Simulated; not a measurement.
# G0W0 on several functionals: Ge3N4 (P6_3/m), part 2 of 2

Aim: G0W0 for Ge3N4 (P6_3/m) on several starting functionals, at one mesh, band count and screening cutoff.

G0W0 on several functionals, plane waves, PAW. Known limits of the many-body steps: not at the basis limit; no spin-orbit coupling; coarse k mesh.

So far. Step 2 (G0W0 on PBE): The gap on the mesh goes from 2.16 eV to 3.64 eV, a correction of +1.48 eV. Between the two edge states, bare exchange in place of the xc potential would open the gap by 9.06 eV, and correlation takes back 7.58 eV.

In doubt: masses and optical values from hybrid runs of this build are listed as unsure (steps 3, 4), which bears on the screening that GW takes from such a start.

### 3. G0W0 on HSE06

One-shot GW remembers its start. Another functional's orbitals and levels show by how much.

This step: G0W0 on HSE06, plane waves, PAW.

The input, input.yaml:

```yaml
crystal:
  lattice:
    - [8.0509314886, 0.0, 0.0]
    - [-4.0254657443, 6.9723111933, 0.0]
    - [0.0, 0.0, 3.08352139]
  atoms:
    - { symbol: Ge, position: [0.8291483, 0.2354845, 0.75] }
    - { symbol: Ge, position: [0.5936638, 0.8291483, 0.25] }
    - { symbol: Ge, position: [0.2354845, 0.4063362, 0.25] }
    - { symbol: Ge, position: [0.7645155, 0.5936638, 0.75] }
    - { symbol: Ge, position: [0.4063362, 0.1708517, 0.75] }
    - { symbol: Ge, position: [0.1708517, 0.7645155, 0.25] }
    - { symbol: "N", position: [0.66666667, 0.33333333, 0.75] }
    - { symbol: "N", position: [0.33333333, 0.66666667, 0.25] }
    - { symbol: "N", position: [0.6696316, 0.97271698, 0.75] }
    - { symbol: "N", position: [0.69691462, 0.6696316, 0.25] }
    - { symbol: "N", position: [0.97271698, 0.30308538, 0.25] }
    - { symbol: "N", position: [0.02728302, 0.69691462, 0.75] }
    - { symbol: "N", position: [0.3303684, 0.02728302, 0.25] }
    - { symbol: "N", position: [0.30308538, 0.3303684, 0.75] }
kpoints:
  mp_grid: { grid: [3, 3, 4] }
hamiltonian:
  xc: hse06
scf:
  occupations: { method: fixed }
gw:
  n_empty_bands: 369
  ecut_chi: 96
  qp_bands: [v4, c4]
  qp_kpoints: band_edges
  screening: { model: contour_deformation }
```

Launch:

```sh
$ dft run input.yaml --threads 2 --pin off --max-ram 92160MiB --backend cuda --events-out ev --progress --plain --runs-dir out --devices 1 --max-vram 13GiB  # rebuilt from the run's record
```

Numbers of over 12 decimals in the logs are rounded to 6 here.

What it wrote:

```text
GPUs: using 1 of 1 available (devices: 1).
[...]
davidson cushion auto → on  (no smearing: the cushion is to keep the highest requested band from converging to the state above it; pin scf.eigensolver.cushion to override)
[...]
GPU FFT provider: cuFFT
GPU libraries: cuBLAS 13.8.2, cuFFT 12.4.0, cuSOLVER 12.3.4
Crystal: 14 atoms, lattice volume = 173.089 Å³
Basis set: ecut = 420 eV, 3377 PW (Γ)
Bands: 76, of which v1, the nominal top of the filled ones, is band 62 counted from 1 (61 counted from 0)
Symmetry: 12 space group operations
[...]
k-points: 9 of 36
[...]
GPU buffer pool allocated for 69984 grid points (all kernels)
[...]
SCF iter   1: F=—  HF=-28841.850746 eV  |F-HF|=—  |Δ(HF+E_count)|=         —  Δρ=2.49e-3  dr2=1.19e-2  ethr=1.77e-3  ⟨swp⟩=7.0  Hψ=3009  notcnv=0
[...]
SCF iter   4: F=-28841.853632 eV  HF=-28841.853744 eV  |F-HF|=1.12e-4  |Δ(HF+E_count)|=   3.50e-4  Δρ=3.93e-4  dr2=2.54e-4  ethr=4.10e-7  ⟨swp⟩=3.3  Hψ=1871  notcnv=0
SCF 1 stopped early in 4 iterations: F = -28841.853632 eV  dr2 = 2.54e-4
[...]
GPU FFT provider: cuFFT
GPU libraries: cuBLAS 13.8.2, cuFFT 12.4.0, cuSOLVER 12.3.4
[...]
GPU buffer pool allocated for 69984 grid points (all kernels)
[...]
Frozen-core exchange: fock
[...]
Internal energy: -28847.096909 eV  (E = F + TS)
E sigma→0 (E₀):  -28847.096909 eV
Fermi energy:    7.929239 eV
[...]
--- Band table (eV; the first three rows and the last of 9) ---
  k-point 0: bands = [... 58 lower, 7.1250, 7.4504, 7.7170, 7.9292, 11.6051, 12.9902, 12.9902, 13.1164, ... 3 higher]
  k-point 1: bands = [... 58 lower, 6.7636, 6.9269, 6.9269, 7.7658, 13.8028, 14.1803, 14.1803, 15.6642, ... 3 higher]
  k-point 2: bands = [... 58 lower, 6.6187, 6.6187, 6.6436, 6.6436, 13.7532, 13.7532, 13.7532, 13.7532, ... 3 higher]
  k-point 8: bands = [... 58 lower, 6.8363, 6.8363, 6.8988, 6.8988, 13.4953, 13.4953, 14.5448, 14.5448, ... 3 higher]
  guard bands above this table: 7 of the run's 76 bands. The solve was not asked for them (output.publish_guard_bands: true or output.eigenvalues: true publishes all)
[...]
0    59      7.1250   -22.4741     3.0578   -19.4593  0.8065     7.1681     7.1681  root
     0    60      7.4504   -22.0005     3.4308   -18.6386  0.7983     7.5193     7.5193  root
     0    61      7.7170   -22.3623     3.3607   -19.0822  0.7997     7.7976     7.7976  root
     0    62      7.9292   -22.5032     3.4563   -19.1496  0.7985     8.0318     8.0319  root
     0    63     11.6051   -12.1141    -3.6953   -16.5461  0.8348    12.3447    12.3417  root
     0    64     12.9902   -10.5447    -4.0504   -15.2908  0.8364    13.6888    13.6858  root
     0    65     12.9902   -10.5447    -4.0504   -15.2908  0.8364    13.6888    13.6858  root
     0    66     13.1164    -8.9682    -4.0856   -13.6211  0.8442    13.6858    13.6837  root
[...]
8    63     13.4953   -10.3466    -4.0551   -15.0613  0.8395    14.1577    14.1550  root
     8    64     13.4953   -10.3466    -4.0551   -15.0613  0.8395    14.1577    14.1550  root
     8    65     14.5448   -10.2551    -4.1039   -15.0686  0.8349    15.2577    15.2544  root
     8    66     14.5448   -10.2551    -4.1039   -15.0686  0.8349    15.2577    15.2544  root
[key lines of the parts left out:]
Free energy (F): -28847.096909 eV
```

The job ended after 64 s (1 × NVIDIA H100 80GB HBM3 (shared by 6 runs) with 2 threads of AMD EPYC 7R13 (Zen 3), shared host; peak memory 2.3 GiB).

This step gave:

- bands summed: 431
- RPA ε∞ on this mesh (eigenvalues): 3.929, 3.929, 4.335
- plane waves in the screening matrix: 377
- q-points in the mesh: 36
- G0W0 gap on the mesh: 4.310 eV
- k of the valence top: 0, 0, 0
- k of the conduction bottom: 0, 0, 0
- starting gap on the mesh: 3.676 eV
- Z at the valence top: 0.7985
- Z at the conduction bottom: 0.8348
- least direct G0W0 gap on the computed points: 4.310 eV

Against the run with 3×3×4 mesh, 369 empty bands, screening to 96 eV on PBE, the gap moves by +0.67 eV, while the start moved by +1.52 eV.

### 4. G0W0 on PBE0

This step: G0W0 on PBE0, plane waves, PAW.

input.yaml, as its differences from that of step 3:

```diff
@@ -23,3 +23,3 @@
 hamiltonian:
-  xc: hse06
+  xc: pbe0
 scf:
```

What it wrote:

```text
GPUs: using 1 of 1 available (devices: 1).
[...]
GPU FFT provider: cuFFT
GPU libraries: cuBLAS 13.8.2, cuFFT 12.4.0, cuSOLVER 12.3.4
Crystal: 14 atoms, lattice volume = 173.089 Å³
Basis set: ecut = 420 eV, 3377 PW (Γ)
Bands: 76, of which v1, the nominal top of the filled ones, is band 62 counted from 1 (61 counted from 0)
Symmetry: 12 space group operations
[...]
k-points: 9 of 36
[...]
0    65     13.3510   -10.5387    -3.9509   -14.9287  0.8448    13.7912    13.7901  root
     0    66     13.4817    -8.9577    -3.9833   -13.2442  0.8523    13.7853    13.7848  root
[...]
8    63     13.8583   -10.3363    -3.9561   -14.6911  0.8477    14.2578    14.2570  root
     8    64     13.8583   -10.3363    -3.9561   -14.6911  0.8477    14.2578    14.2570  root
     8    65     14.9161   -10.2433    -4.0003   -14.6884  0.8435    15.3621    15.3609  root
     8    66     14.9161   -10.2433    -4.0003   -14.6884  0.8435    15.3621    15.3609  root
[key lines of the parts left out:]
Free energy (F): -28847.665725 eV
Fermi energy:    7.534177 eV
```

Elapsed: 2.1 min, on 1 × NVIDIA H100 80GB HBM3 (shared by 6 runs) with 2 threads; peak memory 2.3 GiB; 2.8 min of CPU time.

This step gave:

```
bands summed                                 : 431
RPA ε∞ on this mesh (eigenvalues)            : 3.708, 3.708, 4.055
plane waves in the screening matrix          : 377
G0W0 gap on the mesh                         : 4.519 eV
k of the valence top                         : 0, 0, 0
k of the conduction bottom                   : 0, 0, 0
starting gap on the mesh                     : 4.409 eV
least direct G0W0 gap on the computed points : 4.519 eV
```

Against the run with 3×3×4 mesh, 369 empty bands, screening to 96 eV on HSE06, the gap moves by +0.21 eV, while the start moved by +0.73 eV.

### 5. The starts together

All on the 3×3×4 mesh with 369 empty bands and screening to 96 eV. Times are wall times on 1 × NVIDIA H100 80GB HBM3 (shared by 6 runs) with 2 threads of AMD EPYC 7R13 (Zen 3), shared host, good to a factor of about two.

```
start  starting gap (eV)  shift (eV)  G0W0 gap (eV)  RPA ε∞ (harmonic mean)  Z (valence, conduction)     time
  PBE               2.16       +1.48           3.64                    5.08               0.77, 0.81     18 s
HSE06               3.68       +0.63           4.31                    4.06               0.80, 0.83     64 s
 PBE0               4.41       +0.11           4.52                    3.82               0.81, 0.84  2.1 min
```

How the two edges are built up, in eV (the quasiparticle level is the starting level plus Σx plus Σc less Vxc):

| run | edge | start | Σx | Σc | Vxc | Z | QP |
| --- | --- | --- | --- | --- | --- | --- | --- |
| PBE | valence top | 8.88 | -22.51 | 3.79 | -18.24 | 0.77 | 8.41 |
| PBE | conduction bottom | 11.04 | -12.85 | -3.79 | -17.65 | 0.81 | 12.05 |
| HSE06 | valence top | 7.93 | -22.50 | 3.46 | -19.15 | 0.80 | 8.03 |
| HSE06 | conduction bottom | 11.61 | -12.11 | -3.70 | -16.55 | 0.83 | 12.34 |
| PBE0 | valence top | 7.53 | -22.51 | 3.34 | -19.55 | 0.81 | 7.92 |
| PBE0 | conduction bottom | 11.94 | -12.10 | -3.61 | -16.21 | 0.84 | 12.44 |

For a hybrid start, Vxc holds its share of exact exchange.

### 6. Summary of results

* G0W0@PBE: 3.64 eV (start 2.16 eV)
* G0W0@HSE06: 4.31 eV (start 3.68 eV)
* G0W0@PBE0: 4.52 eV (start 4.41 eV)
* known limits: not at the basis limit; no spin-orbit coupling; coarse k mesh

The starting gaps span 2.25 eV and the G0W0 gaps 0.88 eV. Between PBE and PBE0, 0.88 eV of the 2.25 eV survives, 39 %. PBE0 screens less than PBE (ε∞ 3.82 against 5.08). Of the 0.88 eV by which its G0W0 gap is higher, the correlation part gives +0.63 eV, and exchange with the one-particle terms, which follow the orbitals, +0.25 eV. The smallest correction, +0.11 eV, is on PBE0, the start nearest to reproducing itself. Bands and cutoff are finite, so the gap is not at the basis limit. The miss can reach some tenths of an eV and take either sign; the mesh is an error of its own. The 3×3×4 mesh is coarse for this cell (its supercell is 12 Å along the shortest edge). The RPA ε∞ on it, from the PBE start, is 4.89 and 5.52; such meshes misread the long-range screening, most where the gap is narrow. The program warns that the mesh is coarse for exact exchange, which bears on the hybrid start's gap. The many-body steps are scalar-relativistic: spin-orbit coupling is not in them.

[Paths, hosts, dates, memory and timing lines, banners, echoed tables and standing remarks are left out of the program output.]

[Logs are printed without paths, hosts, clocks, repeated set-up lines and the standing remarks that a program may print on its own settings, such as how far it seeks lower states.]

[Runs of the session that timed out or met a known fault of the program may be left out.]

[Cells called generated may have been cut or substituted from an entry of the Crystallography Open Database or the Materials Project.]

[Hosts, paths, dates, database ids (printed as entryN), source tags and the programs' standing remarks are cut or masked in the printed files.]
